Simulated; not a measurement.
## YbPb (P4/mmm): heat capacity C_V against temperature, fitted and tested on a withheld row

System: YbPb (P4/mmm), 1 Yb and 1 Pb in the cell. Cell as run: a = 3.510, b = 3.510, c = 4.412 Å, angles 90.0, 90.0, 90.0°, 2 atoms. From the study “Lattice dynamics of YbPb (P4/mmm)”.

Method: DFT PBEsol, scalar-relativistic, plane waves, PAW. Settings shared by all rows: cutoff 420 eV, 12×12×12 k-mesh, 4×4×4 q-mesh, Methfessel-Paxton occupations, smearing width 0.2 eV. The program's warnings: eigensolver not converged. The phonon runs are without spin polarisation, although Yb often carries a moment. The 4f shell is treated without a U, so valence and screening may be off. Spin-orbit coupling is left out, which can matter for the heavy elements here. A phonon run warned that its eigensolver left some bands unconverged in a pass. These are harmonic frequencies at zero temperature: anharmonic shifts, linewidths and thermal expansion are left out.

Harmonic thermodynamic functions per atom, from the density of states. Interpolated from a 4×4×4 q mesh.

Computed values, one withheld:

```
temperature (K)  heat capacity C_V (J/mol-atom/K)
              0                              0.00
             50                             18.07
            100                             22.88
            200                                 ?
            300                             24.70
            400                             24.80
            500                             24.85
            600                             24.88
            700                             24.90
            800                             24.91
            900                             24.91
           1000                             24.92
```

**Question.** What heat capacity C_V should the row at temperature = 200 K hold? Fit a suitable law to the other rows.

**Law.** At high temperature the harmonic heat capacity approaches 3R as C_V = 3R (1 − Θ²/20T² + b/T⁴), a parabola in 1/T², with Θ the second-moment Debye temperature. Only rows above 0.85 × 3R are used. In symbols, C_V = c0 + c1 w + c2 w², w = 10⁴/T², with heat capacity C_V in J/mol-atom/K.

**Fit.** Least squares on 9 rows gives c0 = 24.9411, c1 = -2.2086 and c2 = 0.14745.

```
temperature (K)         w  computed     fit  computed − fit
            100         1     22.88  22.880           0.000
            300   0.11111     24.70  24.698           0.002
            400    0.0625     24.80  24.804          -0.004
            500      0.04     24.85  24.853          -0.003
            600  0.027778     24.88  24.880           0.000
            700  0.020408     24.90  24.896           0.004
            800  0.015625     24.91  24.907           0.003
            900  0.012346     24.91  24.914          -0.004
           1000      0.01     24.92  24.919           0.001
```

The intercept, 24.94, stands against 3R = 24.94 J/(mol K). From the linear term, Θ = √(−20 × 10⁴ c1 / c0) = 133 K.

**Prediction.** At temperature = 200 K, w = 0.25, so the law predicts 24.398 J/mol-atom/K. The computed value is 24.40 J/mol-atom/K, within one unit of its last digit of the prediction. The row lies between fitted rows, so this is an interpolation. The miss is of the size of the rounding of the printed values.

Measured cost: 11 min on 8 threads of AMD EPYC 9R14 (Zen 4), shared host (DFPT phonons, PBEsol, YbPb, 2 atoms, k-mesh 12×12×12, cutoff 420 eV, q-mesh 4×4×4).

[Logs are printed without paths, hosts, clocks, repeated set-up lines and the standing remarks that a program may print on its own settings, such as how far it seeks lower states.]

[Hosts, paths, dates, database ids (printed as entryN), source tags and the programs' standing remarks are cut or masked in the printed files.]
